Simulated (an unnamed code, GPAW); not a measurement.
# Accuracy in the optics of CdBrCl (model structure)

Settings are changed, step by step, from a base run on CdBrCl (model structure). The structure is a model built here, which may or may not match a known phase. The cell is first relaxed with the unnamed code.

Program: GPAW 26.7.0. Level of theory: DFT, revPBE, plane-wave PAW (GPAW data sets), scalar-relativistic, RPA, optical limit. Results are calculated unless marked as measured.

**1. The starting structure**

The cell holds 3 atoms: 1 Cd, 1 Br and 1 Cl. Cell: a = 3.783 Å, b = 3.783 Å, c = 29.761 Å, α = 90.0°, β = 90.0°, γ = 60.0°. The Br of the upper face replaced by Cl in a single layer of CdBr2. Vacuum lies along c. The height across the vacuum is the one that the program set for its solve, not the one typed.

As a file:

```cif
data_structure
_symmetry_space_group_name_H-M 'P 1'
_symmetry_Int_Tables_number 1
_cell_length_a 3.7834
_cell_length_b 3.7834
_cell_length_c 29.7608
_cell_angle_alpha 90.000
_cell_angle_beta 90.000
_cell_angle_gamma 60.000
_cell_volume 368.92
loop_
_atom_site_label
_atom_site_type_symbol
_atom_site_fract_x
_atom_site_fract_y
_atom_site_fract_z
_atom_site_occupancy
Cd1 Cd 0.66667 0.66667 0.32109 1
Br2 Br 0.33333 0.33333 0.27102 1
Cl3 Cl 0.00000 0.00000 0.37116 1
```

**2. Relaxation**

Spectra hang on bond lengths, so the cell is first brought to its minimum.

This step: DFT, revPBE, plane-wave PAW, default files, scalar-relativistic, relaxation (unnamed code).

input.yaml

```yaml
crystal:
  lattice:
    - [3.7833593773, 0.0, 0.0]
    - [1.8916796886, 3.2764853324, 0.0]
    - [0.0, 0.0, 19.11166667]
  atoms:
    - { symbol: Cd, position: [0.6666666667, 0.6666666667, 0.5] }
    - { symbol: Br, position: [0.3333333333, 0.3333333333, 0.42202686] }
    - { symbol: Cl, position: [0.0, 0.0, 0.57797314] }
  periodic: [true, true, false]
kpoints:
  mp_grid: { grid: [7, 7, 1] }
scf:
  occupations: { method: fermi_dirac, width: 0.05 }
hamiltonian:
  xc: revpbe
output:
  forces: true
  stress: true
  write_density: true
  write_potential: true
  elf: true
  volumetric_format: npy
relax:
  f_tol: 0.02
  max_steps: 50
  cell: {}
```

Started as:

```sh
$ dft run input.yaml --threads 1 --pin off --max-ram 4096MiB --backend cpu --events-out ev --progress --plain --runs-dir out
```

Numbers of over 12 decimals in the logs are rounded to 6 here.

What it wrote:

```text
[...]
F+E_penalty+E_count = -12133.22889819 eV   max|allowed force component| = 1.159e-2 eV/Å   (the final SCF, on the basis selected at the relaxed cell)
  cell:  # Å, volume = 422.0731 Å³
    - [4.046749, 3.087719692432474e-11, 0]
    - [2.023375, 3.504588, 0]
    - [0, 0, 29.760787]
  atoms:
    - { symbol: Cd, position: [0.666667, 0.666667, 0.323230] }
    - { symbol: Br, position: [0.333333, 0.333333, 0.269593] }
    - { symbol: Cl, position: [-3.62499727412299e-19, 3.624997274123034e-19, 0.370442] }
[key lines of the parts left out:]
SCF converged after 7 iterations
Free energy (F): -12133.228898 eV
Fermi energy:    -5.724040 eV
P = ½ c Tr σ = 0.0375 N/m
```

Elapsed: 42 s, on 1 thread of Arm Neoverse V1, shared host; peak memory 0.52 GiB.

With the open boundary the program solves in a cell lengthened to 29.8 Å along the normal; volumes below are of that cell.

The steps of the relaxation:

```
step  energy less that of the first step (eV)  largest force component (eV/Å)  volume (Å³)
   1                                   0.0000                          1.4386       368.92
   2                                  -0.2233                          0.3843       382.30
   3                                  -0.2983                          0.1716       402.26
   4                                  -0.3179                          0.0350       418.58
   5                                  -0.3187                          0.0117       422.07
  6*                                  -0.3201                          0.0116       422.07
```

Relaxation steps marked * repeat the geometry before them on a plane-wave basis chosen anew for their cell, so energy and pressure can jump there.

The run keeps the 6 symmetry operations that it works with, so distortions that break them were not tested.

```
cell as run  before  after  change
      a (Å)   3.783  4.047  +7.0 %
      b (Å)   3.783  4.047  +7.0 %
```

The atoms that moved most (Å, along periodic axes as changes of fractional coordinates times the final cell, across vacuum about the mean position):

```
atom     dx     dy      dz  length
 Cd1  0.000  0.000   0.064   0.064
 Br2  0.000  0.000  -0.042   0.042
 Cl3  0.000  0.000  -0.021   0.021
```

The relaxed structure:

```xyz
3
Lattice="4.0467 0.0000 0.0000 2.0234 3.5046 0.0000 0.0000 0.0000 29.7608" Properties=species:S:1:pos:R:3
Cd    4.0467    2.3364    9.6196
Br    2.0234    1.1682    8.0233
Cl    0.0000    0.0000   11.0246
```

The relaxation ends with a largest force component of 0.012 eV/Å.

**3. Ground state**

First the ground state: is it a metal or has it a gap?

This step: DFT, revPBE, plane-wave PAW (GPAW data sets), scalar-relativistic, ground state (GPAW 26.7.0).

The cell differs from the one that the last finished run ended in (c 29.761 → 19.112 Å).

gs.py

```python
from ase import Atoms
from ase.dft.bandgap import bandgap
from gpaw import GPAW, PW, FermiDirac

atoms = Atoms(['Cd', 'Br', 'Cl'],
              cell=[[4.046749296118, 0.000000000029, 0.000000000000],
                    [2.023374648034, 3.504587693199, 0.000000000000],
                    [0.000000000000, 0.000000000000, 19.111666670000]],
              scaled_positions=[[0.666666666667, 0.666666666667, 0.505003166900],
                                [0.333333333333, 0.333333333333, 0.421478671300],
                                [1.000000000000, 0.000000000000, 0.578521328700]],
              pbc=[True, True, False])
atoms.calc = GPAW(mode=PW(450), xc='revPBE', kpts={'size': (6, 6, 1), 'gamma': True},
                  occupations=FermiDirac(0.05), maxiter=150, txt='gs.txt')
print('energy (eV)', atoms.get_potential_energy())
print('Fermi level (eV)', atoms.calc.get_fermi_level())
print('valence electrons', atoms.calc.get_number_of_electrons())
print('gap (eV)', bandgap(atoms.calc, output=None)[0])
print('direct gap (eV)', bandgap(atoms.calc, direct=True, output=None)[0])
atoms.calc.write('gs.gpw')
```

Started as:

```sh
$ OMP_NUM_THREADS=1 python gs.py
```

What it wrote:

```text
__  _  _
 | _ |_)|_||  |
 |__||  | ||/\| - 26.7.0

Versions:
  Python: 3.12.14
  ASE:    3.29.0
  Numpy:  2.5.5
  Scipy:  1.18.1
  Libxc:  7.0.0

Input parameters:
  mode=PW(ecut=450.000000),
  kpts=MonkhorstPack(size=(6, 6, 1), gamma=True),
  maxiter=150,
  occupations=Occupations(name='fermi-dirac', width=0.05, fixmagmom=False),
  xc=XC(name='revPBE')

Diagonalizing LCAO Hamiltonian
Converting LCAO to pw mode

[...]
|          6 |       -11.139 |     2.000 |
[...]
|         15 |         3.679 |     0.000 |
|         16 |         3.679 |     0.000 |

Gap: 3.317 eV
Transition (v -> c):
  (s=0, k=0, n=12, [0.00, 0.00, 0.00]) -> (s=0, k=0, n=13, [0.00, 0.00, 0.00])
No difference between direct/indirect transitions
vacuum-level: 2.690  # V

--- standard output ---
energy (eV) -6.578458
Fermi level (eV) -2.757057
valence electrons 26.0
gap (eV) 3.317343
direct gap (eV) 3.317343
[key lines of the parts left out:]
Converged in 9 steps
Free energy:      -6.578458
dipole moment: (-22.130910, -12.777287, -0.019901)  # |e|*Ang
```

Numbers from this step:

| Property | Result |
| --- | --- |
| energy | -6.578 eV |
| Fermi energy | -2.757 eV |
| gap on the k-mesh | 3.317 eV |
| direct gap on the mesh | 3.317 eV |
| electrons | 26 |

There is a gap, 3.32 eV on this mesh (points off the mesh can give less), so no carriers' term is needed.

**4. Bands for the response**

The response needs many more empty bands than the density does.

This step: DFT, revPBE, plane-wave PAW (GPAW data sets), scalar-relativistic, bands at fixed density (GPAW 26.7.0).

nscf.py

```python
from ase.dft.bandgap import bandgap
from gpaw import GPAW, FermiDirac

calc = GPAW('gs.gpw').fixed_density(kpts={'size': (18, 18, 1), 'gamma': True}, nbands=61, convergence={'bands': 55},
                                    occupations=FermiDirac(0.001), txt='nscf.txt')
print('gap (eV)', bandgap(calc, output=None)[0])
print('direct gap (eV)', bandgap(calc, direct=True, output=None)[0])
print('top band over the Fermi level (eV)', min(calc.get_eigenvalues(kpt=k)[54] for k in range(len(calc.get_ibz_k_points()))) - calc.get_fermi_level())
calc.write('full.gpw', mode='all')
```

Started as:

```sh
$ OMP_NUM_THREADS=1 python nscf.py
```

What it wrote:

```text
Diagonalizing LCAO Hamiltonian
Converting LCAO to pw mode
convergence criteria:
- Maximum integral of absolute [eigenst]ate change: 4e-08 eV^2 / valence electron
maximum number of iterations: 150

SCF iterations
|iter     |      energy | eigst |  dens |
|iter:   1||             | +3.57 |       |
|iter:   2||             | +2.17 |       |
|iter:   3||             | +1.21 |       |
[...]
|iter:  13||             | -6.67 |       |
|iter:  14||             | -7.24 |       |
|iter:  15||             | -7.68c|       |
SCF steps: 15
  __  _  _
 | _ |_)|_||  |
 |__||  | ||/\| - 26.7.0

Versions:
  Python: 3.12.14
  ASE:    3.29.0
  Numpy:  2.5.5
  Scipy:  1.18.1
  Libxc:  7.0.0

Input parameters:
  mode=PW(ecut=450.000000),
  convergence={'bands': 55},
  gpts=array([20, 20, 96]),
  kpts=MonkhorstPack(size=(18, 18, 1), gamma=True),
  maxiter=150,
  nbands=61,
  occupations=Occupations(name='fermi-dirac', width=0.001, fixmagmom=False),
  parallel={},
  xc=XC(name='revPBE')

--- standard output ---
gap (eV) 3.317343
direct gap (eV) 3.317343
top band over the Fermi level (eV) 18.210356
```

**5. Dielectric function, RPA**

Transitions between filled and empty bands, summed over the zone, give the optical response, so mesh, band count and broadening shape it.

The induced potential is part of this response.

This step: DFT, revPBE, plane-wave PAW (GPAW data sets), scalar-relativistic, RPA, optical limit (GPAW 26.7.0).

df.py

```python
from gpaw.response.df import DielectricFunction

df = DielectricFunction('full.gpw', frequencies={'type': 'nonlinear', 'domega0': 0.03, 'omega2': 8},
                        ecut=30,
                        eta=0.15,
                        nbands=55,
                        truncation='2D',
                        txt='df.txt')
for direction in ['x', 'z']:
    df.get_polarizability(xc='RPA', direction=direction, filename=f'df_{direction}.csv')
```

Started as:

```sh
$ OMP_NUM_THREADS=1 python df.py
```

What it wrote:

```text
Using integrator: PointIntegrator
NonLinearFrequencyDescriptor(from 0.000 to 35.271 eV, 417 points)
Nonperiodic BCs:  [False False  True]
Using integrator: PointIntegrator
NonLinearFrequencyDescriptor(from 0.000 to 35.271 eV, 417 points)
Nonperiodic BCs:  [False False  True]

Calculating chi0 body with:
    Ground state adapter containing:
    Number of spins: 1
    Number of kpoints: 324
    Number of irreducible kpoints: 37
    Number of completely occupied states: 13
    Number of partially occupied states: 13

    Linear response parametrization:
    q_c: [0.0, 0.0, 0.0]
[...]
Calculating chi0 optical extensions with:
    Ground state adapter containing:
    Number of spins: 1
    Number of kpoints: 324
    Number of irreducible kpoints: 37
    Number of completely occupied states: 13
    Number of partially occupied states: 13

    Linear response parametrization:
    Number of frequency points: 417
    Planewave cutoff: 30.0
    Number of bands: 55
    Number of planewaves: 95
    Broadening (eta): 0.15
Integrating chi0 head and wings.

Symmetries of q_c:
    Direct symmetries (Uq -> q): 6
    Indirect symmetries (TUq -> q): 6
In total 12 allowed symmetries.

37 groups of equivalent kpoints. 88.580247% reduction.

Integral kind: spectral function wings
```

Read-outs, printed or worked out from the files:

| Property | Result |
| --- | --- |
| static polarisability along x | 1.246 Å |
| strongest absorbance peak | 6.726 eV |
| peak absorbance | 11.52 % |

The absorbance of the free sheet, E ∥ x has structure finer than the step of the table below, so its rows give means over 0.5 eV, whole bins alone (the curve runs from 0 to 15.0 eV). Peaks (eV: height): 6.71: 11.5, 9.35: 7.73.

Values under the direct gap are tails of Lorentzian lines. Table of absorbance of the free sheet, E ∥ x by photon energy; means over each step:

photon energy (eV), absorbance of the free sheet, E ∥ x (%) and a bar:
```
      0.5        0.0 
      1.0        0.0 
      1.5        0.0 
      2.0        0.0 
      2.5        0.1 
      3.0        0.2 #
      3.5        0.8 ###
      4.0        1.6 #####
      4.5        3.2 ###########
      5.0        3.4 ###########
      5.5        6.2 #####################
      6.0        6.6 ######################
      6.5        8.9 ##############################
      7.0        8.5 #############################
      7.5        5.3 ##################
      8.0        5.1 #################
      8.5        5.9 ####################
      9.0        6.7 #######################
      9.5        7.2 ########################
     10.0        6.4 ######################
     10.5        6.9 #######################
     11.0        6.7 #######################
     11.5        5.9 ####################
     12.0        5.3 ##################
     12.5        5.7 ###################
     13.0        5.1 #################
     13.5        4.8 ################
     14.0        4.6 ###############
     14.5        4.5 ###############
```

**6. Scissors of 0.5 eV**

The gap is opened by hand; the transitions move up and the static response falls.

df.py: that of step 5 with these lines changed.

```diff
@@ -7,4 +7,5 @@
                         truncation='2D',
+                        eshift=0.5,
                         txt='df.txt')
-for direction in ['x', 'z']:
+for direction in ['x']:
     df.get_polarizability(xc='RPA', direction=direction, filename=f'df_{direction}.csv')
```

Started as:

```sh
$ OMP_NUM_THREADS=1 python df.py
```

What it wrote:

```text
Using integrator: PointIntegrator
NonLinearFrequencyDescriptor(from 0.000 to 35.271 eV, 417 points)
Nonperiodic BCs:  [False False  True]
Using integrator: PointIntegrator
NonLinearFrequencyDescriptor(from 0.000 to 35.271 eV, 417 points)
Nonperiodic BCs:  [False False  True]

Calculating chi0 body with:
    Ground state adapter containing:
    Number of spins: 1
    Number of kpoints: 324
    Number of irreducible kpoints: 37
    Number of completely occupied states: 13
    Number of partially occupied states: 13

    Linear response parametrization:
    q_c: [0.0, 0.0, 0.0]
[...]
Calculating chi0 optical extensions with:
    Ground state adapter containing:
    Number of spins: 1
    Number of kpoints: 324
    Number of irreducible kpoints: 37
    Number of completely occupied states: 13
    Number of partially occupied states: 13

    Linear response parametrization:
    Number of frequency points: 417
    Planewave cutoff: 30.0
    Number of bands: 55
    Number of planewaves: 95
    Broadening (eta): 0.15
Integrating chi0 head and wings.

Symmetries of q_c:
    Direct symmetries (Uq -> q): 6
    Indirect symmetries (TUq -> q): 6
In total 12 allowed symmetries.

37 groups of equivalent kpoints. 88.580247% reduction.

Integral kind: spectral function wings
```

Read-outs, printed or worked out from the files:

| Item | Value |
| --- | --- |
| static polarisability along x | 1.168 Å |
| strongest absorbance peak | 7.226 eV |
| peak absorbance | 12.29 % |

The absorbance of the free sheet has structure finer than the step of the table below, so its rows give means over 0.5 eV, whole bins alone (the curve runs from 0 to 15.0 eV). Peaks (eV: height): base run 6.71: 11.5, 9.35: 7.73; scissors of 0.5 eV 7.21: 12.3, 9.82: 8.14.

The runs together. Table of absorbance of the free sheet by photon energy; means over each step:

```
photon energy (eV)  base run (%)  scissors of 0.5 eV (%)
               0.5       0.00155                 0.00119
               1.0       0.00620                 0.00470
               1.5        0.0153                  0.0113
               2.0        0.0322                  0.0227
               2.5        0.0671                  0.0426
               3.0         0.189                  0.0828
               3.5         0.758                   0.223
               4.0          1.61                   0.866
               4.5          3.19                    1.81
               5.0          3.37                    3.54
               5.5          6.15                    3.70
               6.0          6.56                    6.68
               6.5          8.87                    7.07
               7.0          8.45                    9.49
               7.5          5.35                    9.02
               8.0          5.06                    5.70
               8.5          5.94                    5.37
               9.0          6.73                    6.28
               9.5          7.16                    7.09
              10.0          6.43                    7.53
              10.5          6.92                    6.75
              11.0          6.68                    7.25
              11.5          5.86                    6.99
              12.0          5.28                    6.13
              12.5          5.70                    5.51
              13.0          5.10                    5.95
              13.5          4.82                    5.31
              14.0          4.58                    5.02
              14.5          4.52                    4.76
```

The static polarisability goes from 1.25 to 1.17 Å and the strongest peak goes from 6.73 to 7.23 eV.

(Part 1 of 2 ends here.)

[Machine, clock and banner lines and Python warnings are left out of the logs.]

[Logs are printed without paths, hosts, clocks, repeated set-up lines and the standing remarks that a program may print on its own settings, such as how far it seeks lower states.]

[Hosts, paths, dates, database ids (printed as entryN), source tags and the programs' standing remarks are cut or masked in the printed files.]
